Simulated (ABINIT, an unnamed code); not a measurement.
# TlCl (Pm-3m): Bethe-Salpeter spectra with ABINIT, part 2 of 3

Aim: the absorption spectrum of TlCl (Pm-3m) with electron-hole interaction, and what each part of the kernel does.

ABINIT 10.8.3 and the unnamed code; PBE and many-body steps on it, plane waves. Known limits of the many-body steps: not at the basis limit; exchange with frozen shells missing; no spin-orbit coupling; coarse k mesh; bindings not settled in the k mesh.

So far. Step 5 (Excitons): The lowest state lies at 2.677 eV, 0.459 eV under the direct gap. Step 6 (Triplet (no exchange term)): The lowest triplet lies at 2.650 eV; without spin-orbit coupling triplets are dark, so no spectrum is read.

The database entry behind the starting cell differs from later determinations by our own check (0.1 to 0.3 % short, probably kX units), so it need not match the best structure at ambient conditions.

**7. Beyond Tamm-Dancoff**

Level of this step: Bethe-Salpeter equation on PBE with a scissors shift, plane waves, norm-conserving pseudopotentials (ABINIT).

Contents of run.abi:

```
acell 3*1.0 Angstrom
rprim 
  3.834000000000 0.000000000000 0.000000000000
  0.000000000000 3.834000000000 0.000000000000
  0.000000000000 0.000000000000 3.834000000000
ntypat 2
znucl 81 17
natom 2
typat 1 2
xred 
  0.000000000000 0.000000000000 0.000000000000
  0.500000000000 0.500000000000 0.500000000000
pp_dirpath "pseudos"
pseudos "Tl.upf, Cl.upf"
ecut 27
ngkpt 4 4 4
nshiftk 1
shiftk 0 0 0
kptopt 1
chksymbreak 0
istwfk *1
occopt 1
irdwfk 1
optdriver 99
bs_calctype 1
mbpt_sciss 1.053 eV
bs_loband 7
nband 13
bs_exchange_term 1
bs_coulomb_term 11
bs_coupling 1
bs_algorithm 1
bs_freq_mesh 0 7 0.05 eV
zcut 0.15 eV
ecuteps 4
ecutwfn 13.5
inclvkb 2
irdscr 1
indata_prefix "in"
outdata_prefix "out"
tmpdata_prefix "tmp"
```

On the command line:

```sh
$ OMP_NUM_THREADS=1 mpirun -n 4 abinit run.abi > log
```

Numbers of over 12 decimals in the logs are rounded to 6 here.

Output:

```text
.Version 10.8.3 of ABINIT. v10.8.2 released Aug 2026.

 Symmetries : space group Pm -3 m (#221); Bravais cP (primitive cubic)
[... echo of the input left out ...]
== DATASET  1 ==================================================================
-   mpi_nproc: 4, omp_nthreads: 1 (-1 if OMP is not activated)

--- !DatasetInfo
iteration_state: {dtset: 1, }
dimensions: {natom: 2, nkpt: 10, mband: 13, nsppol: 1, nspinor: 1, nspden: 1, mpw: 920, }
cutoff_energies: {ecut:  13.5, pawecutdg:  -1.0, }
electrons: {nelect:   2.00000000E+01, charge:   0.00000000E+00, occopt:   1.00000000E+00, tsmear:   1.00000000E-02, }

 Exciton: Calculation of dielectric properties by solving the Bethe-Salpeter equation
 in frequency domain and reciprocal space on a transitions basis set.
 Based on a program developed by L. Reining, V. Olevano, F. Sottile,
 S. Albrecht, and G. Onida. Incorporated in ABINIT by M. Giantomassi.

.Using double precision arithmetic ; gwpc =  8

[... cell and pseudopotentials left out ...]
--------------------------------------------------------------------------------

 ==== K-mesh for the wavefunctions ====
 Number of points in the irreducible wedge :    10
[... list of points left out ...]
 Together with 48 symmetry operations and time-reversal symmetry
 yields    64 points in the full Brillouin Zone.

 ==== Q-mesh for the screening function ====
 Number of points in the irreducible wedge :    10
[... list of points left out ...]
 Together with 48 symmetry operations and time-reversal symmetry
 yields    64 points in the full Brillouin Zone.

 vcoul_init : cutoff-mode = AUXILIARY_FUNCTION
 q-points for optical limit:   1
     1)      0.000010    0.000020    0.000030
 setmesh: FFT mesh size selected  =    20x   20x   20
          total number of points  =         8000
[...]
q = (  1.153111  0.000000  0.000000) [r.l.u.]
 q = (  0.000000  1.153111  0.000000) [r.l.u.]
 q = (  0.000000  0.000000  1.153111) [r.l.u.]
 q = (  1.153111  0.000000  0.000000) [r.l.u.]
 q = (  0.000000  1.153111  0.000000) [r.l.u.]
 q = (  0.000000  0.000000  1.153111) [r.l.u.]
 Number of electrons calculated from density =   19.9670; Expected =   20.0000
 average of density, n =  0.052500
 r_s =    1.6567
 omega_plasma =   22.1022 [eV]

. Writing resonant excitonic Hamiltonian on file out_BSR; file size=   0.00 [Gb].
. Writing coupling excitonic Hamiltonian on file out_BSC; file size=   0.00 [Gb].
. Direct diagonalization of the full excitonic Hamiltonian, Matrix size= 1536
. Using LAPACK sequential version to solve FHv = ev with H positive definite.
 First excitonic eigenvalue:    2.68 [eV].
 Last  excitonic eigenvalue:   13.02 [eV].

 GW  direct gap       3.14  0.00 [eV]
 EXC direct gap       2.68  0.00 [eV]
 EXC binding energy   0.46  0.00 [eV]

 Excitonic eigenvalues up to the GW energy gap [eV]
769 (  2.68  0.00)
770 (  2.68  0.00)
771 (  2.68  0.00)

 Macroscopic dielectric function:
 omega [eV] <KS_RPA_nlf>  <GW_RPA_nlf>  <BSE>
   0.0000   5.6078   0.0000   4.7189   0.0000   5.1168   0.0000
   0.0500   5.6085   0.0048   4.7192   0.0020   5.1174   0.0032
   0.1000   5.6109   0.0096   4.7202   0.0040   5.1189   0.0064
[...]
0.4000   5.6591   0.0399   4.7401   0.0162   5.1510   0.0261
   0.4500   5.6731   0.0455   4.7458   0.0183   5.1602   0.0296

 Writing KS-RPA macroscopic dielectric function without local fields to file: out_RPA_NLF_MDF
 Writing GW-RPA macroscopic dielectric function without local fields to file: out_GW_NLF_MDF
 Writing EXC Macroscopic dielectric function to file: out_EXC_MDF

== END DATASET(S) ==============================================================
================================================================================

 -outvars: echo values of variables after computation  --------
           etotal      0.0000000000E+00
            nband          13
             nkpt          10
          spgroup         221
 [... the other variables as echoed above ...]

 Calculation completed.
```

This step gave:

| Quantity | Value |
| --- | --- |
| direct gap of the transition levels | 3.136 eV |
| transitions in the window | 768 |
| lowest state | 2.68 eV |
| binding of the lowest state below the direct gap | 0.4560 eV |
| Coulomb term of one mesh cell | 0.4860 eV |

The binding is 0.94 times the screened Coulomb term of one mesh cell (0.49 eV), so it is not shown settled.

The lowest state lies at 2.680 eV, 0.456 eV under the direct gap.

The ε₂ has structure finer than the step of the table below, so its rows give means over 0.25 eV, whole bins alone (the curve runs from 0 to 6.95 eV). Peaks (eV: height): BSE 2.700: 5.73, 3.750: 6.51, 5.050: 19.1, 5.850: 12.8; no electron-hole interaction 3.150: 5.01, 4.250: 4.54, 5.650: 16.1, 6.350: 16.9; Kohn-Sham, no shift 2.100: 4.98, 3.200: 4.51, 4.600: 16.1, 5.300: 17.0, 6.550: 8.16.

Mean over the three Cartesian directions of q; broadening 0.15 eV; transition window only. Limits: finite bands, cutoff and mesh; exchange with frozen shells missing; no spin-orbit coupling; coarse k mesh; exciton not shown settled in the k mesh. The ε₂ by photon energy; means over each step:

```tsv
photon energy (eV)	BSE	no electron-hole interaction	Kohn-Sham, no shift
0.25	0.0161	0.0100	0.0244
0.50	0.0333	0.0205	0.0516
0.75	0.0528	0.0319	0.0857
1.00	0.0766	0.0448	0.135
1.25	0.108	0.0604	0.218
1.50	0.154	0.0803	0.402
1.75	0.229	0.107	1.03
2.00	0.382	0.148	3.67
2.25	0.817	0.218	2.64
2.50	2.87	0.367	0.959
2.75	4.43	0.827	0.942
3.00	1.53	3.01	2.39
3.25	1.16	3.35	3.53
3.50	2.50	1.11	1.38
3.75	5.45	0.884	1.10
4.00	2.33	1.86	1.60
4.25	1.49	3.84	3.85
4.50	2.13	1.65	12.4
4.75	5.74	1.09	10.3
5.00	16.3	1.43	7.60
5.25	11.1	3.04	14.1
5.50	6.32	10.4	11.1
5.75	10.3	12.1	6.62
6.00	9.40	7.29	4.86
6.25	5.12	12.5	4.63
6.50	3.50	12.7	7.44
6.75	3.40	7.25	5.32
```

**8. Dielectric constant by perturbation theory**

This step: unnamed code; DFT, PBE, linear response to an electric field, plane waves, PAW.

The response to a uniform field gives ε∞, a yardstick for the screening that GW builds on its mesh.

Contents of input.yaml:

```yaml
crystal:
  lattice:
    - [3.834, 0.0, 0.0]
    - [0.0, 3.834, 0.0]
    - [0.0, 0.0, 3.834]
  atoms:
    - { symbol: Tl, position: [0.0, 0.0, 0.0] }
    - { symbol: Cl, position: [0.5, 0.5, 0.5] }
kpoints:
  mp_grid: { grid: [6, 6, 6] }
hamiltonian:
  xc: pbe
scf:
  occupations: { method: fixed }
dielectric: {}
```

On the command line:

```sh
$ dft run input.yaml --threads 4 --pin off --max-ram 5529MiB --backend cpu --events-out ev --progress --plain --runs-dir out
```

Output:

```text
Engine: dft, aarch64-unknown-linux-gnu
Pseudopotentials: kind: paw
Pseudopotential: Tl, paw, valence charge 13, recommended cutoff 420 eV (normal), Tl.paw
Pseudopotential: Cl, paw, valence charge 7, recommended cutoff 420 eV (normal), Cl.paw
Functional definition: PBE
  parameter kappa = 0.804
  parameter beta = 0.066725
  exchange = pbe_x(kappa = kappa, mu = beta*pi^2/3)
  correlation = pbe_c(beta = beta)
[...]
site 0:
         2.03662   -0.00000    0.00000
         0.00000    2.03662    0.00000
        -0.00000   -0.00000    2.03662
    site 1:
        -2.03662    0.00000    0.00000
        -0.00000   -2.03662   -0.00000
         0.00000    0.00000   -2.03662
  Z* charge neutrality: 4.714e-3 e pre-enforcement
  solved inside a basis spanned on kpoints, on 6×6×6 k-points, its susceptibility summed on 10×10×10: ε∞ is read to err by 2.3e-2, Z* by 2.1e-2 e (field_mesh: kpoints solves on kpoints); Z* is corrected for what the basis lacks
[key lines of the parts left out:]
SCF converged after 10 iterations
Free energy (F): -12525.598256 eV
Fermi energy:    5.217024 eV
```

It took 4.3 s on 4 threads; peak memory 0.47 GiB.

The field response gives a mean ε∞ of 5.32, which the model screening below takes as its input.

**9. Model screening**

This step: ABINIT 10.8.3; Bethe-Salpeter equation on PBE with a scissors shift, plane waves, norm-conserving pseudopotentials.

Changes to run.abi since step 7:

```diff
@@ -29,6 +29,6 @@
 bs_exchange_term 1
-bs_coulomb_term 11
-bs_coupling 1
-bs_algorithm 1
-bs_freq_mesh 0 7 0.05 eV
+bs_coulomb_term 21
+bs_coupling 0
+bs_algorithm 2
+bs_freq_mesh 0 9 0.05 eV
 zcut 0.15 eV
@@ -37,3 +37,6 @@
 inclvkb 2
-irdscr 1
+mdf_epsinf 5.32
+irdden 1
+bs_haydock_niter 300
+bs_haydock_tol -0.02 0
 indata_prefix "in"
```

On the command line:

```sh
$ OMP_NUM_THREADS=1 mpirun -n 4 abinit run.abi > log
```

Output:

```text
.Version 10.8.3 of ABINIT. v10.8.2 released Aug 2026.

 Symmetries : space group Pm -3 m (#221); Bravais cP (primitive cubic)
[... echo of the input left out ...]
== DATASET  1 ==================================================================
-   mpi_nproc: 4, omp_nthreads: 1 (-1 if OMP is not activated)

--- !DatasetInfo
iteration_state: {dtset: 1, }
dimensions: {natom: 2, nkpt: 10, mband: 13, nsppol: 1, nspinor: 1, nspden: 1, mpw: 920, }
cutoff_energies: {ecut:  13.5, pawecutdg:  -1.0, }
[...]
0.0500   5.6085   0.0048   4.7192   0.0020   5.1768   0.0031
   0.1000   5.6109   0.0096   4.7202   0.0040   5.1783   0.0062
[...]
0.4000   5.6591   0.0399   4.7401   0.0162   5.2093   0.0253
   0.4500   5.6731   0.0455   4.7458   0.0183   5.2182   0.0286

== END DATASET(S) ==============================================================
================================================================================

 -outvars: echo values of variables after computation  --------
           etotal      0.0000000000E+00
            nband          13
             nkpt          10
          spgroup         221
 [... the other variables as echoed above ...]

 Calculation completed.
```

Numbers from this step:

* direct gap of the transition levels: 3.136 eV
* transitions in the window: 768
* Coulomb term of one mesh cell: 0.5016 eV

**10. Empty states on the mesh, 4×4×4 mesh, 24 bands**

This step: DFT, PBE, plane waves, norm-conserving pseudopotentials.

Contents of run.abi:

```
acell 3*1.0 Angstrom
rprim 
  3.834000000000 0.000000000000 0.000000000000
  0.000000000000 3.834000000000 0.000000000000
  0.000000000000 0.000000000000 3.834000000000
ntypat 2
znucl 81 17
natom 2
typat 1 2
xred 
  0.000000000000 0.000000000000 0.000000000000
  0.500000000000 0.500000000000 0.500000000000
pp_dirpath "pseudos"
pseudos "Tl.upf, Cl.upf"
ecut 27
ngkpt 4 4 4
nshiftk 1
shiftk 0.11 0.21 0.31
kptopt 3
chksymbreak 0
iscf -2
irdden 1
istwfk *1
nband 24
nbdbuf 4
tolwfr 1e-09
nstep 60
prtvol 0
indata_prefix "in"
outdata_prefix "out"
tmpdata_prefix "tmp"
```

Output:

```text
.Version 10.8.3 of ABINIT. v10.8.2 released Aug 2026.

 Symmetries : space group Pm -3 m (#221); Bravais cP (primitive cubic)
[... echo of the input left out ...]
== DATASET  1 ==================================================================
-   mpi_nproc: 4, omp_nthreads: 1 (-1 if OMP is not activated)

--- !DatasetInfo
iteration_state: {dtset: 1, }
dimensions: {natom: 2, nkpt: 64, mband: 24, nsppol: 1, nspinor: 1, nspden: 1, mpw: 2568, }
cutoff_energies: {ecut:  27.0, pawecutdg:  -1.0, }
[...]
-0.42924   -0.28845   -0.28818   -0.27987   -0.27982   -0.27971   -0.09426    0.01822
   0.02075    0.02726    0.32970    0.34111    0.35299    0.38101    0.39705    0.55199
   0.57803    0.58360    0.59910    0.65273    0.67341    0.70260    0.73284    0.75289
 prteigrs : prtvol=0 or 1, do not print more k-points.

== END DATASET(S) ==============================================================
================================================================================

 -outvars: echo values of variables after computation  --------
            nband          24
             nkpt          64
          spgroup         221
 [... the other variables as echoed above ...]

 Calculation completed.
```

This step gave:

```yaml
gap: 2.550 eV
k_of_the_valence_top: -0.4725, 0.0525, 0.0775
k_of_the_conduction_bottom: -0.4725, 0.0525, 0.0775
least_direct_gap: 2.550 eV
k_points_computed: 64
lowest_point_of_the_top_converged_band_above_the_valence_top: 14.86 eV
```

On this mesh the gap is 2.550 eV.

**11. Shifted k mesh (4×4×4)**

This step: Bethe-Salpeter equation on PBE with a scissors shift, plane waves, norm-conserving pseudopotentials.

Changes to run.abi since step 10:

```diff
@@ -20,10 +20,23 @@
 chksymbreak 0
-iscf -2
+istwfk *1
+occopt 1
+irdwfk 1
+optdriver 99
+bs_calctype 1
+mbpt_sciss 1.053 eV
+bs_loband 7
+nband 13
+bs_exchange_term 1
+bs_coulomb_term 21
+bs_coupling 0
+bs_algorithm 2
+bs_freq_mesh 0 10 0.1 eV
+zcut 0.15 eV
+ecuteps 3
+ecutwfn 13.5
+inclvkb 2
+mdf_epsinf 5.32
 irdden 1
-istwfk *1
-nband 24
-nbdbuf 4
-tolwfr 1e-09
-nstep 60
-prtvol 0
+bs_haydock_niter 300
+bs_haydock_tol -0.02 0
 indata_prefix "in"
```

Output:

```text
.Version 10.8.3 of ABINIT. v10.8.2 released Aug 2026.

 Symmetries : space group Pm -3 m (#221); Bravais cP (primitive cubic)
[... echo of the input left out ...]
== DATASET  1 ==================================================================
-   mpi_nproc: 4, omp_nthreads: 1 (-1 if OMP is not activated)

--- !DatasetInfo
iteration_state: {dtset: 1, }
dimensions: {natom: 2, nkpt: 64, mband: 13, nsppol: 1, nspinor: 1, nspden: 1, mpw: 918, }
cutoff_energies: {ecut:  13.5, pawecutdg:  -1.0, }
[...]
0.1000   5.0255   0.0055   4.3280   0.0028   4.8059   0.0044
   0.2000   5.0310   0.0110   4.3308   0.0056   4.8103   0.0088
[...]
0.8000   5.1448   0.0479   4.3880   0.0235   4.9006   0.0375
   0.9000   5.1790   0.0553   4.4046   0.0267   4.9272   0.0429

== END DATASET(S) ==============================================================
================================================================================

 -outvars: echo values of variables after computation  --------
           etotal      0.0000000000E+00
            nband          13
             nkpt          64
          spgroup         221
 [... the other variables as echoed above ...]

 Calculation completed.
```

Numbers from this step:

| Property | Result |
| --- | --- |
| direct gap of the transition levels | 3.603 eV |
| transitions in the window | 768 |
| Coulomb term of one mesh cell | 0.5016 eV |

**12. Empty states on the mesh, 6×6×6 mesh, 24 bands**

This step: DFT, PBE, plane waves, norm-conserving pseudopotentials.

Contents of run.abi:

```
acell 3*1.0 Angstrom
rprim 
  3.834000000000 0.000000000000 0.000000000000
  0.000000000000 3.834000000000 0.000000000000
  0.000000000000 0.000000000000 3.834000000000
ntypat 2
znucl 81 17
natom 2
typat 1 2
xred 
  0.000000000000 0.000000000000 0.000000000000
  0.500000000000 0.500000000000 0.500000000000
pp_dirpath "pseudos"
pseudos "Tl.upf, Cl.upf"
ecut 27
ngkpt 6 6 6
nshiftk 1
shiftk 0.11 0.21 0.31
kptopt 3
chksymbreak 0
iscf -2
irdden 1
istwfk *1
nband 24
nbdbuf 4
tolwfr 1e-09
nstep 60
prtvol 0
indata_prefix "in"
outdata_prefix "out"
tmpdata_prefix "tmp"
```

Output:

```text
.Version 10.8.3 of ABINIT. v10.8.2 released Aug 2026.

 Symmetries : space group Pm -3 m (#221); Bravais cP (primitive cubic)
[... echo of the input left out ...]
== DATASET  1 ==================================================================
-   mpi_nproc: 4, omp_nthreads: 1 (-1 if OMP is not activated)

--- !DatasetInfo
iteration_state: {dtset: 1, }
dimensions: {natom: 2, nkpt: 216, mband: 24, nsppol: 1, nspinor: 1, nspden: 1, mpw: 2568, }
cutoff_energies: {ecut:  27.0, pawecutdg:  -1.0, }
[...]
-0.42968   -0.28856   -0.28844   -0.27974   -0.27971   -0.27966   -0.09266    0.01939
   0.02053    0.02354    0.34168    0.34923    0.35801    0.37527    0.38538    0.54476
   0.58301    0.58543    0.59246    0.66398    0.67802    0.69715    0.71811    0.73175
 prteigrs : prtvol=0 or 1, do not print more k-points.

== END DATASET(S) ==============================================================
================================================================================

 -outvars: echo values of variables after computation  --------
            nband          24
             nkpt         216
          spgroup         221
 [... the other variables as echoed above ...]

 Calculation completed.
```

Numbers from this step:

```yaml
gap: 2.304 eV
k_of_the_valence_top: -0.4817, 0.035, 0.0517
k_of_the_conduction_bottom: -0.4817, 0.035, 0.0517
least_direct_gap: 2.304 eV
k_points_computed: 216
lowest_point_of_the_top_converged_band_above_the_valence_top: 14.81 eV
```

On this mesh the gap is 2.304 eV.

**13. Denser, shifted k mesh (6×6×6)**

This step: Bethe-Salpeter equation on PBE with a scissors shift, plane waves, norm-conserving pseudopotentials.

Changes to run.abi since step 12:

```diff
@@ -20,10 +20,23 @@
 chksymbreak 0
-iscf -2
+istwfk *1
+occopt 1
+irdwfk 1
+optdriver 99
+bs_calctype 1
+mbpt_sciss 1.053 eV
+bs_loband 7
+nband 13
+bs_exchange_term 1
+bs_coulomb_term 21
+bs_coupling 0
+bs_algorithm 2
+bs_freq_mesh 0 9 0.05 eV
+zcut 0.15 eV
+ecuteps 3
+ecutwfn 13.5
+inclvkb 2
+mdf_epsinf 5.32
 irdden 1
-istwfk *1
-nband 24
-nbdbuf 4
-tolwfr 1e-09
-nstep 60
-prtvol 0
+bs_haydock_niter 300
+bs_haydock_tol -0.02 0
 indata_prefix "in"
```

Output:

```text
.Version 10.8.3 of ABINIT. v10.8.2 released Aug 2026.

 Symmetries : space group Pm -3 m (#221); Bravais cP (primitive cubic)
[... echo of the input left out ...]
== DATASET  1 ==================================================================
-   mpi_nproc: 4, omp_nthreads: 1 (-1 if OMP is not activated)

--- !DatasetInfo
iteration_state: {dtset: 1, }
dimensions: {natom: 2, nkpt: 216, mband: 13, nsppol: 1, nspinor: 1, nspden: 1, mpw: 918, }
cutoff_energies: {ecut:  13.5, pawecutdg:  -1.0, }
[...]
0.0500   5.0133   0.0027   4.3200   0.0014   4.7861   0.0021
   0.1000   5.0146   0.0054   4.3207   0.0028   4.7872   0.0043
[...]
0.4000   5.0418   0.0221   4.3346   0.0112   4.8087   0.0174
   0.4500   5.0496   0.0250   4.3386   0.0127   4.8148   0.0196

== END DATASET(S) ==============================================================
================================================================================

 -outvars: echo values of variables after computation  --------
           etotal      0.0000000000E+00
            nband          13
             nkpt         216
          spgroup         221
 [... the other variables as echoed above ...]

 Calculation completed.
```

This step gave:

```yaml
direct_gap_of_the_transition_levels: 3.357 eV
transitions_in_the_window: 2592
coulomb_term_of_one_mesh_cell: 0.3344 eV
```

[end of part 2 of 3]

[Paths, hosts, dates, memory and timing lines, banners, echoed tables and standing remarks are left out of the program output.]

[Logs are printed without paths, hosts, clocks, repeated set-up lines and the standing remarks that a program may print on its own settings, such as how far it seeks lower states.]

[Runs of the session that timed out or met a known fault of the program may be left out.]

[Hosts, paths, dates, database ids (printed as entryN), source tags and the programs' standing remarks are cut or masked in the printed files.]

[G0W0 gaps are taken among the corrected bands and points alone; a level outside them can change the order at an edge.]

[Where the unnamed code stands beside ABINIT at settings called matched, ABINIT's density can come from a denser mesh and the files from another edition; pairs whose starting gaps differed by over 0.03 eV were left out, so agreement reads better than it is.]
